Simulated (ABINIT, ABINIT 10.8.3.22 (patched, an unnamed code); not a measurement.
# CsH (Fm-3m): changed settings of a GW run in ABINIT

A base run on CsH (Fm-3m), then changed inputs.

Main program and level: ABINIT 10.8.3.22 (patched build); LDA and many-body steps on it, plane waves.

The database entry behind the starting cell differs from later determinations by our own check (0.1 to 0.3 % short, probably kX units), so it need not match the best structure at ambient conditions.

## 1. Set-up

It takes space group Fm-3m (No. 225, cubic). The conventional cell has a = 6.376 Å, b = 6.376 Å, c = 6.376 Å, α = 90.00°, β = 90.00°, γ = 90.00°. Nearest to Cs lie 6 H at 3.19 Å. Nearest to H lie 6 Cs at 3.19 Å. Farther neighbours are not listed.

The cell and positions come from the Crystallography Open Database and are kept as given unless a step says otherwise. Spin-orbit coupling is left out unless a step names it.

## 2. Screening, 4×4×4 mesh, 47 bands, screening to 114.3 eV

This step: ABINIT 10.8.3.22 (patched build); RPA screening on LDA, plane waves, norm-conserving pseudopotentials.

The RPA dielectric matrix is built and inverted for each q.

run.abi

```
acell 3*1.0 Angstrom
rprim 
  -0.000000000000 3.188000000000 3.188000000000
  3.188000000000 -0.000000000000 3.188000000000
  3.188000000000 3.188000000000 -0.000000000000
ntypat 2
znucl 55 1
natom 2
typat 1 2
xred 
  0.000000000000 0.000000000000 0.000000000000
  0.500000000000 0.500000000000 0.500000000000
pp_dirpath "pseudos"
pseudos "Cs.upf, H.upf"
ecut 31
ngkpt 4 4 4
nshiftk 1
shiftk 0 0 0
kptopt 1
chksymbreak 0
istwfk *1
occopt 1
irdwfk 1
optdriver 3
nband 47
ecuteps 4.2
inclvkb 2
awtr 1
symchi 1
indata_prefix "in"
outdata_prefix "out"
tmpdata_prefix "tmp"
```

Started as:

```sh
abinit run.abi > log
```

Log:

```text
.Version 10.8.3.22 of ABINIT. v10.8.2 released Aug 2026.

 Symmetries : space group Fm -3 m (#225); Bravais cF (face-center cubic)
[... echo of the input left out ...]
== DATASET  1 ==================================================================
-   mpi_nproc: 1, omp_nthreads: -1 (-1 if OMP is not activated)

--- !DatasetInfo
iteration_state: {dtset: 1, }
dimensions: {natom: 2, nkpt: 8, mband: 47, nsppol: 1, nspinor: 1, nspden: 1, mpw: 3647, }
cutoff_energies: {ecut:  31.0, pawecutdg:  -1.0, }
electrons: {nelect:   1.00000000E+01, charge:   0.00000000E+00, occopt:   1.00000000E+00, tsmear:   1.00000000E-02, }

 SCREENING: Calculation of the susceptibility and dielectric matrices

 Based on a program developped by R.W. Godby, V. Olevano, G. Onida, and L. Reining.
 Incorporated in ABINIT by V. Olevano, G.-M. Rignanese, and M. Torrent.
.Using double precision arithmetic ; gwpc =  8

[... cell and pseudopotentials left out ...]
--------------------------------------------------------------------------------

 ==== K-mesh for the wavefunctions ====
 Number of points in the irreducible wedge :     8
[... list of points left out ...]
 Together with 48 symmetry operations and time-reversal symmetry
 yields    64 points in the full Brillouin Zone.

 ==== Q-mesh for the screening function ====
 Number of points in the irreducible wedge :     8
[... list of points left out ...]
 Together with 48 symmetry operations and time-reversal symmetry
 yields    64 points in the full Brillouin Zone.

 setmesh: FFT mesh size selected  =    30x   30x   30
          total number of points  =        27000

 vcoul_init : cutoff-mode = AUXILIARY_FUNCTION
 q-points for optical limit:   1
     1)      0.000010    0.000020    0.000030

- screening: taking advantage of time-reversal symmetry
- Maximum band index for partially occupied states nbvw = 5
- Remaining bands to be divided among processors   nbcw = 42
- Number of bands treated by each node ~42

 Number of electrons calculated from density =   10.0000; Expected =   10.0000
 average of density, n =  0.022867
 r_s =    2.1856
 omega_plasma =   14.5870 [eV]

 calculating chi0 at frequencies [eV] :
  1    0.000000E+00    0.000000E+00
  2    0.000000E+00    1.458696E+01

--------------------------------------------------------------------------------
  q-point number  1        q = ( 0.000000, 0.000000, 0.000000) [r.l.u.]
--------------------------------------------------------------------------------
[... chi0 elements left out ...]
 For q-point:  0.000010 0.000020 0.000030
  dielectric constant =   3.2420
  dielectric constant without local fields =   3.7581

  Average fulfillment of the sum rule on Im[epsilon] for q-point    1 :     70.43  [%]
[... wings left out ...]
  q-point number  2        q = ( 0.250000, 0.000000, 0.000000) [r.l.u.]
--------------------------------------------------------------------------------
[... chi0 elements left out ...]
  Average fulfillment of the sum rule on Im[epsilon] for q-point    2 :     93.65  [%]

 [... 6 further q-points ...]
```

It took 19 s on 1 MPI rank of Arm Neoverse V1, shared host; peak memory 0.26 GiB.

This step gave:

- ε∞ with local fields, on this mesh, along the program's q direction: 3.242
- the same without local fields: 3.758
- plasma frequency: 14.59 eV
- plane waves in the screening matrix: 169

Local fields lower ε∞ by 14 %.

## 3. Base

The self-energy is evaluated for the states that the input lists, and the levels follow from it, in one-shot runs by the linearised quasiparticle equation.

This step: G0W0 on LDA, plane waves, norm-conserving pseudopotentials.

run.abi, as its differences from that of step 2:

```diff
@@ -23,8 +23,17 @@
 irdwfk 1
-optdriver 3
+optdriver 4
 nband 47
+gwcalctyp 0
+ecutsigx 31
+symsigma 1
+nkptgw 2
+kptgw 
+  0.5000000000 0.0000000000 0.0000000000
+  0.0000000000 0.0000000000 0.0000000000
+bdgw 
+  3 8
+  2 8
 ecuteps 4.2
-inclvkb 2
-awtr 1
-symchi 1
+irdscr 1
+ppmodel 1
 indata_prefix "in"
```

Started as:

```sh
abinit run.abi > log
```

Log:

```text
.Version 10.8.3.22 of ABINIT. v10.8.2 released Aug 2026.

 Symmetries : space group Fm -3 m (#225); Bravais cF (face-center cubic)
[... echo of the input left out ...]
== DATASET  1 ==================================================================
-   mpi_nproc: 1, omp_nthreads: -1 (-1 if OMP is not activated)

--- !DatasetInfo
iteration_state: {dtset: 1, }
dimensions: {natom: 2, nkpt: 8, mband: 47, nsppol: 1, nspinor: 1, nspden: 1, mpw: 3647, }
cutoff_energies: {ecut:  31.0, pawecutdg:  -1.0, }
electrons: {nelect:   1.00000000E+01, charge:   0.00000000E+00, occopt:   1.00000000E+00, tsmear:   1.00000000E-02, }

 SIGMA: Calculation of the GW corrections

 Based on a program developped by R.W. Godby, V. Olevano, G. Onida, and L. Reining.
 Incorporated in ABINIT by V. Olevano, G.-M. Rignanese, and M. Torrent.
.Using double precision arithmetic ; gwpc =  8

[... cell and pseudopotentials left out ...]
--------------------------------------------------------------------------------

 ==== K-mesh for the wavefunctions ====
 Number of points in the irreducible wedge :     8
[... list of points left out ...]
 Together with 48 symmetry operations and time-reversal symmetry
 yields    64 points in the full Brillouin Zone.

 ==== Q-mesh for screening function ====
 Number of points in the irreducible wedge :     8
[... list of points left out ...]
 Together with 48 symmetry operations and time-reversal symmetry
 yields    64 points in the full Brillouin Zone.

 vcoul_init : cutoff-mode = AUXILIARY_FUNCTION
 q-points for optical limit:   1
     1)      0.000010    0.000020    0.000030
 setmesh: FFT mesh size selected  =    45x   45x   45
          total number of points  =        91125

 Number of electrons calculated from density =   10.0000; Expected =   10.0000
 average of density, n =  0.022867
 r_s =    2.1856
 omega_plasma =   14.5870 [eV]

 === KS Band Gaps ===
  >>>> For spin  1
   Minimum direct gap =   1.9563 [eV], located at k-point      :   0.5000  0.0000  0.0000
   Fundamental gap    =   1.9563 [eV], Top of valence bands at :   0.5000  0.0000  0.0000
                                       Bottom of conduction at :   0.5000  0.0000  0.0000
 SIGMA fundamental parameters:
 PLASMON POLE MODEL  1
 number of plane-waves for SigmaX                 3647
 number of plane-waves for SigmaC and W            169
 number of plane-waves for wavefunctions          3647
 number of bands                                    47
 number of independent spin polarizations            1
 number of spinorial components                      1
 number of k-points in IBZ                           8
 number of q-points in IBZ                           8
 number of symmetry operations                      48
 number of k-points in BZ                           64
 number of q-points in BZ                           64
 number of frequencies for dSigma/dE                 9
 frequency step for dSigma/dE [eV]                0.25
 number of omega for Sigma on real axis              0
 max omega for Sigma on real axis  [eV]           0.00
 zcut for avoiding poles [eV]                     0.10

 EPSILON^-1 parameters (SCR file):
 dimension of the eps^-1 matrix on file            169
 dimension of the eps^-1 matrix used               169
 number of plane-waves for wavefunctions          3647
 number of bands                                    47
 number of q-points in IBZ                           8
 number of frequencies                               2
 number of real frequencies                          1
 number of imag frequencies                          1

 matrix elements of self-energy operator (all in [eV])

 Perturbative Calculation

--- !SelfEnergy_ee
iteration_state: {dtset: 1, }
kpoint     : [   0.500,    0.000,    0.000, ]
spin       : 1
KS_gap     :    1.956
QP_gap     :    4.019
Delta_QP_KS:    2.063
data: !SigmaeeData |
     Band     E0 <VxcDFT>   SigX SigC(E0)      Z dSigC/dE  Sig(E)    E-E0       E
        3  -6.239 -12.949 -17.428   2.583   0.782  -0.278 -14.432  -1.483  -7.723
        4  -6.239 -12.949 -17.428   2.583   0.782  -0.278 -14.432  -1.483  -7.723
        5   1.748 -10.145 -13.340   1.751   0.776  -0.289 -11.265  -1.121   0.627
        6   3.704  -6.808  -2.820  -2.856   0.833  -0.201  -5.866   0.942   4.646
        7   6.327  -8.086  -3.583  -3.018   0.823  -0.216  -6.865   1.221   7.548
        8   6.327  -8.086  -3.583  -3.018   0.823  -0.216  -6.865   1.221   7.548

--- !SelfEnergy_ee
iteration_state: {dtset: 1, }
kpoint     : [   0.000,    0.000,    0.000, ]
spin       : 1
KS_gap     :    6.878
QP_gap     :    9.324
Delta_QP_KS:    2.446
data: !SigmaeeData |
     Band     E0 <VxcDFT>   SigX SigC(E0)      Z dSigC/dE  Sig(E)    E-E0       E
[...]
6   6.764  -8.085  -3.323  -3.207   0.818  -0.223  -6.814   1.271   8.036
        7   6.764  -8.085  -3.323  -3.207   0.818  -0.223  -6.814   1.271   8.036
        8   6.764  -8.085  -3.323  -3.207   0.818  -0.223  -6.814   1.271   8.036

== END DATASET(S) ==============================================================
================================================================================

 -outvars: echo values of variables after computation  --------
           etotal      0.0000000000E+00
            nband          47
             nkpt           8
          spgroup         225
 [... the other variables as echoed above ...]

 Calculation completed.
```

Elapsed: 13 s, on 1 MPI rank; peak memory 0.28 GiB.

This step gave:

```yaml
g0w0_gap_on_the_points_computed: 4.019 eV
starting_gap_on_the_mesh: 1.956 eV
k_of_the_valence_top: 0.5, 0, 0
k_of_the_conduction_bottom: 0.5, 0, 0
z_at_the_valence_top: 0.776
z_at_the_conduction_bottom: 0.833
least_direct_g0w0_gap_on_the_computed_points: 4.019 eV
```

The gap on the mesh goes from 1.96 eV to 4.02 eV, a correction of +2.06 eV.

## 4. Exchange cutoff

run.abi, as its differences from that of step 3:

```diff
@@ -26,3 +26,3 @@
 gwcalctyp 0
-ecutsigx 31
+ecutsigx 4.6
 symsigma 1
```

Started as:

```sh
abinit run.abi > log
```

Log:

```text
.Version 10.8.3.22 of ABINIT. v10.8.2 released Aug 2026.

 Symmetries : space group Fm -3 m (#225); Bravais cF (face-center cubic)
[... echo of the input left out ...]
== DATASET  1 ==================================================================
-   mpi_nproc: 1, omp_nthreads: -1 (-1 if OMP is not activated)

--- !DatasetInfo
iteration_state: {dtset: 1, }
dimensions: {natom: 2, nkpt: 8, mband: 47, nsppol: 1, nspinor: 1, nspden: 1, mpw: 3647, }
cutoff_energies: {ecut:  31.0, pawecutdg:  -1.0, }
electrons: {nelect:   1.00000000E+01, charge:   0.00000000E+00, occopt:   1.00000000E+00, tsmear:   1.00000000E-02, }

 SIGMA: Calculation of the GW corrections

 Based on a program developped by R.W. Godby, V. Olevano, G. Onida, and L. Reining.
 Incorporated in ABINIT by V. Olevano, G.-M. Rignanese, and M. Torrent.
.Using double precision arithmetic ; gwpc =  8

[... cell and pseudopotentials left out ...]
--------------------------------------------------------------------------------

 ==== K-mesh for the wavefunctions ====
 Number of points in the irreducible wedge :     8
[... list of points left out ...]
 Together with 48 symmetry operations and time-reversal symmetry
 yields    64 points in the full Brillouin Zone.

 ==== Q-mesh for screening function ====
 Number of points in the irreducible wedge :     8
[... list of points left out ...]
 Together with 48 symmetry operations and time-reversal symmetry
 yields    64 points in the full Brillouin Zone.

 vcoul_init : cutoff-mode = AUXILIARY_FUNCTION
 q-points for optical limit:   1
     1)      0.000010    0.000020    0.000030
 setmesh: FFT mesh size selected  =    30x   30x   30
          total number of points  =        27000

 Number of electrons calculated from density =   10.0000; Expected =   10.0000
[...]
number of omega for Sigma on real axis              0
 max omega for Sigma on real axis  [eV]           0.00
 zcut for avoiding poles [eV]                     0.10

 EPSILON^-1 parameters (SCR file):
 dimension of the eps^-1 matrix on file            169
 dimension of the eps^-1 matrix used               169
 number of plane-waves for wavefunctions          3647
 number of bands                                    47
 number of q-points in IBZ                           8
 number of frequencies                               2
 number of real frequencies                          1
 number of imag frequencies                          1

 matrix elements of self-energy operator (all in [eV])

 Perturbative Calculation

--- !SelfEnergy_ee
iteration_state: {dtset: 1, }
kpoint     : [   0.500,    0.000,    0.000, ]
spin       : 1
KS_gap     :    1.956
QP_gap     :    3.991
Delta_QP_KS:    2.035
data: !SigmaeeData |
     Band     E0 <VxcDFT>   SigX SigC(E0)      Z dSigC/dE  Sig(E)    E-E0       E
        3  -6.239 -12.949 -17.354   2.583   0.782  -0.278 -14.375  -1.426  -7.666
        4  -6.239 -12.949 -17.354   2.583   0.782  -0.278 -14.375  -1.426  -7.666
        5   1.748 -10.145 -13.287   1.751   0.776  -0.289 -11.224  -1.080   0.668
[...]
--- !SelfEnergy_ee
iteration_state: {dtset: 1, }
kpoint     : [   0.000,    0.000,    0.000, ]
spin       : 1
KS_gap     :    6.878
QP_gap     :    9.322
Delta_QP_KS:    2.444
data: !SigmaeeData |
     Band     E0 <VxcDFT>   SigX SigC(E0)      Z dSigC/dE  Sig(E)    E-E0       E
[...]
7   6.764  -8.085  -3.296  -3.207   0.818  -0.223  -6.791   1.293   8.058
        8   6.764  -8.085  -3.296  -3.207   0.818  -0.223  -6.791   1.293   8.058

== END DATASET(S) ==============================================================
================================================================================

 -outvars: echo values of variables after computation  --------
           etotal      0.0000000000E+00
            nband          47
             nkpt           8
          spgroup         225
 [... the other variables as echoed above ...]

 Calculation completed.
```

Run time: 12 s. Hardware: 1 MPI rank; peak memory 0.27 GiB.

This step gave:

* G0W0 gap on the points computed: 3.991 eV
* starting gap on the mesh: 1.956 eV
* k of the valence top: 0.5, 0, 0
* k of the conduction bottom: 0.5, 0, 0
* Z at the valence top: 0.776
* Z at the conduction bottom: 0.833
* least direct G0W0 gap on the computed points: 3.991 eV

## 5. Exchange cutoff of one hartree

run.abi, as its differences from that of step 4:

```diff
@@ -26,3 +26,3 @@
 gwcalctyp 0
-ecutsigx 4.6
+ecutsigx 1
 symsigma 1
```

Started as:

```sh
abinit run.abi > log
```

Log:

```text
.Version 10.8.3.22 of ABINIT. v10.8.2 released Aug 2026.

 Symmetries : space group Fm -3 m (#225); Bravais cF (face-center cubic)
[... echo of the input left out ...]
== DATASET  1 ==================================================================
-   mpi_nproc: 1, omp_nthreads: -1 (-1 if OMP is not activated)

--- !DatasetInfo
iteration_state: {dtset: 1, }
dimensions: {natom: 2, nkpt: 8, mband: 47, nsppol: 1, nspinor: 1, nspden: 1, mpw: 3647, }
cutoff_energies: {ecut:  31.0, pawecutdg:  -1.0, }
electrons: {nelect:   1.00000000E+01, charge:   0.00000000E+00, occopt:   1.00000000E+00, tsmear:   1.00000000E-02, }

 SIGMA: Calculation of the GW corrections

 Based on a program developped by R.W. Godby, V. Olevano, G. Onida, and L. Reining.
 Incorporated in ABINIT by V. Olevano, G.-M. Rignanese, and M. Torrent.
.Using double precision arithmetic ; gwpc =  8

[... cell and pseudopotentials left out ...]
--------------------------------------------------------------------------------

 ==== K-mesh for the wavefunctions ====
 Number of points in the irreducible wedge :     8
[... list of points left out ...]
 Together with 48 symmetry operations and time-reversal symmetry
 yields    64 points in the full Brillouin Zone.

 ==== Q-mesh for screening function ====
 Number of points in the irreducible wedge :     8
[... list of points left out ...]
 Together with 48 symmetry operations and time-reversal symmetry
 yields    64 points in the full Brillouin Zone.

 vcoul_init : cutoff-mode = AUXILIARY_FUNCTION
 q-points for optical limit:   1
     1)      0.000010    0.000020    0.000030
 setmesh: FFT mesh size selected  =    25x   25x   25
          total number of points  =        15625

 Number of electrons calculated from density =   10.0000; Expected =   10.0000
[...]
number of omega for Sigma on real axis              0
 max omega for Sigma on real axis  [eV]           0.00
 zcut for avoiding poles [eV]                     0.10

 EPSILON^-1 parameters (SCR file):
 dimension of the eps^-1 matrix on file            169
 dimension of the eps^-1 matrix used                15
 number of plane-waves for wavefunctions          3647
 number of bands                                    47
 number of q-points in IBZ                           8
 number of frequencies                               2
 number of real frequencies                          1
 number of imag frequencies                          1

 matrix elements of self-energy operator (all in [eV])

 Perturbative Calculation

--- !SelfEnergy_ee
iteration_state: {dtset: 1, }
kpoint     : [   0.500,    0.000,    0.000, ]
spin       : 1
KS_gap     :    1.956
QP_gap     :    3.226
Delta_QP_KS:    1.270
data: !SigmaeeData |
     Band     E0 <VxcDFT>   SigX SigC(E0)      Z dSigC/dE  Sig(E)    E-E0       E
        3  -6.239 -12.949 -13.996   2.631   0.809  -0.237 -11.668   1.281  -4.958
        4  -6.239 -12.949 -13.996   2.631   0.809  -0.237 -11.668   1.281  -4.958
        5   1.748 -10.145 -11.786   1.888   0.811  -0.233  -9.945   0.200   1.948
[...]
--- !SelfEnergy_ee
iteration_state: {dtset: 1, }
kpoint     : [   0.000,    0.000,    0.000, ]
spin       : 1
KS_gap     :    6.878
QP_gap     :    9.594
Delta_QP_KS:    2.716
data: !SigmaeeData |
     Band     E0 <VxcDFT>   SigX SigC(E0)      Z dSigC/dE  Sig(E)    E-E0       E
[...]
7   6.764  -8.085  -2.158  -3.161   0.824  -0.213  -5.806   2.279   9.044
        8   6.764  -8.085  -2.158  -3.161   0.824  -0.213  -5.806   2.279   9.044

== END DATASET(S) ==============================================================
================================================================================

 -outvars: echo values of variables after computation  --------
           etotal      0.0000000000E+00
            nband          47
             nkpt           8
          spgroup         225
 [... the other variables as echoed above ...]

 Calculation completed.
```

Wall time 3.2 s (1 MPI rank); peak memory 0.18 GiB.

The run ended normally, though the input holds a fault or crude settings.

The fault put into this input: exchange cutoff of one hartree. It printed a gap of 3.23 eV, an artefact of the input.

## 6. The runs together

Times are wall times on 1 MPI rank of Arm Neoverse V1, shared host, good to a factor of about two. A run's time includes the screening step that it read.

```
            run   mesh  bands  screening cutoff (eV)  DFT gap (eV)  gap on the mesh (eV)  direct (eV)  ε∞ used  time
           base  4×4×4     47                  114.3         1.956                 4.019        4.019     3.24  32 s
exchange cutoff  4×4×4     47                  114.3         1.956                 3.991        3.991     3.24  31 s
```

## 7. What came out

* base: 4.019 eV
* exchange cutoff: 3.991 eV
* known limits: not at the basis limit; no spin-orbit coupling

What this shows: Exchange cutoff: −0.028 eV against base (keys changed: ecutsigx). Bands and cutoff are finite, so the gap is not at the basis limit. The miss can reach some tenths of an eV and take either sign; the mesh is an error of its own. In the G0W0 runs levels were corrected at 2 k points alone, so a gap called «on the mesh» is the least over those, and an edge elsewhere would be missed. The many-body steps are scalar-relativistic: spin-orbit coupling is not in them.

[Paths, hosts, dates, memory and timing lines, banners, echoed tables and standing remarks are left out of the program output.]

[Logs are printed without paths, hosts, clocks, repeated set-up lines and the standing remarks that a program may print on its own settings, such as how far it seeks lower states.]

[Runs of the session that timed out or met a known fault of the program may be left out.]

[Hosts, paths, dates, database ids (printed as entryN), source tags and the programs' standing remarks are cut or masked in the printed files.]

[G0W0 gaps are taken among the corrected bands and points alone; a level outside them can change the order at an edge.]

[Where the unnamed code stands beside ABINIT at settings called matched, ABINIT's density can come from a denser mesh and the files from another edition; pairs whose starting gaps differed by over 0.03 eV were left out, so agreement reads better than it is.]
